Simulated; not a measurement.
**Collinear magnetic orders of hypothetical KMnS2**

Wanted: the moments of hypothetical KMnS2 and the energy of each order that was tried.

Calculated with an electronic-structure code; LDA with U = 4 eV on Mn d; plane-wave spin-polarised DFT, collinear, default PAW files, relaxation of atoms and cell.

### 1. The structure

The structure is tetragonal, space group I-4m2 (No. 119). Conventional cell: a = 3.834 Å, b = 3.834 Å, c = 13.402 Å, α = 90.00°, β = 90.00°, γ = 90.00°. Nearest to K lie 8 S at 3.40 Å. Nearest to Mn lie 4 S at 2.32 Å. S has 2 Mn at 2.32 Å and 4 K at 3.40 Å nearest. invented: RbMnSe2 (I-4m2) with S for Se, K for Rb. Farther neighbours and most contacts between anions are not listed.

### 2. A first, coarse relaxation

Lattice and positions are set free, within the symmetry that the program keeps.

Input file input.yaml:

```yaml
crystal:
  lattice:
    - [-1.91703, 1.91703, 6.700895]
    - [1.91703, -1.91703, 6.700895]
    - [1.91703, 1.91703, -6.700895]
  atoms:
    - { symbol: K, position: [0.0, 0.0, 0.0] }
    - { symbol: Mn, position: [0.25, 0.75, 0.5], spin: 4.5 }
    - { symbol: S, position: [0.652579, 0.652579, 0.0] }
    - { symbol: S, position: [0.347421, 0.347421, 0.0] }
magnetization:
  spin_polarized: true
kpoints:
  mp_grid: { grid: [6, 6, 6] }
hamiltonian:
  xc: lda
  hubbard: { sites: [{ species: Mn, l: d, u_eff: 4.0 }] }
scf:
  occupations: { method: fermi_dirac, width: 0.1 }
  lower_state_search: "off"
relax:
  adjacent_minimum: "off"
  f_tol: 0.05
  max_steps: 40
  cell: { stress_tol: 0.5 }
```

On the command line:

```bash
dft run input.yaml --threads 2 --pin off --max-ram 5120MiB --backend cpu --events-out ev --progress --plain --runs-dir out
```

Planned after this: relaxation; run 1 (ferro +); start 2: antiferro q=(0,1/2,0) +−; run 3 (antiferro q=(0,0,1/2) +−); energies of the orders; check by the couplings. Settings of the main run: cutoff 420 eV, 10×10×10 k-mesh, Fermi-Dirac occupations, smearing width 0.1 eV, start orbitals atoms.

Before running: what should come out for the largest site moment in that state and net moment a cell in that state?

The site moments add up to 3.61 μB, near the cell's 4.00 μB; the rest lies between the atoms. Symmetry leaves 3 kinds of site among the 4 atoms, and equivalent atoms carry values of equal size. Of the runs that finished, the ferromagnetic state from the start «ferro +» lies lowest, with moments up to 3.94 μB, 96 meV a magnetic atom below the next, an antiferromagnetic state.

| Quantity | Value |
| --- | --- |
| lowest state found | ferromagnetic (started as ferro +) |
| largest site moment in that state | 3.94 μB |
| net moment a cell in that state | 4 μB |
| next state | antiferromagnetic, 95.7 meV a magnetic atom higher |

The moments on Mn change by no more than 1 % between the orders, so they keep their size. The couplings rank the orders as the self-consistent runs do; the largest miss is 70.7 meV, on an order at 198 meV. These are free energies at a smearing of 0.1 eV. Over both relaxations the volume changed by -10.2 %. The shortest Mn–Mn distance went from 3.83 to 3.66 Å.

[Logs and program files are shortened in this print: banners, set-up blocks, solver, clock and traceback lines can be left out without a mark of their own.]

Measured cost of this study's runs, whether or not they are used above (LDA+U, spin-polarised, KMnS2, cutoff 420 eV), all on 2 threads of Arm Neoverse V2, shared host:

| run | atoms | k-mesh | wall time |
| --- | --- | --- | --- |
| cell relaxation | 4 | 6×6×6 | 27 s |
| cell relaxation | 4 | 10×10×10 | 61 s |
| SCF | 4 | 10×10×10 | 29 s |
| SCF | 8 | 10×5×10 | 89 s |
| SCF | 8 | 10×10×5 | 50 s |
| SCF, exchange couplings and bands, from a saved state | 4 | 10×10×10 | 19 min |

Each time is that of one step. Some steps read the files of earlier runs, which need not all be listed here.

[Logs are printed without paths, hosts, clocks, repeated set-up lines and the standing remarks that a program may print on its own settings, such as how far it seeks lower states.]

[Hosts, paths, dates, database ids (printed as entryN), source tags and the programs' standing remarks are cut or masked in the printed files.]

[Where a cell is said to come from a database of computed structures, the database is the Materials Project.]
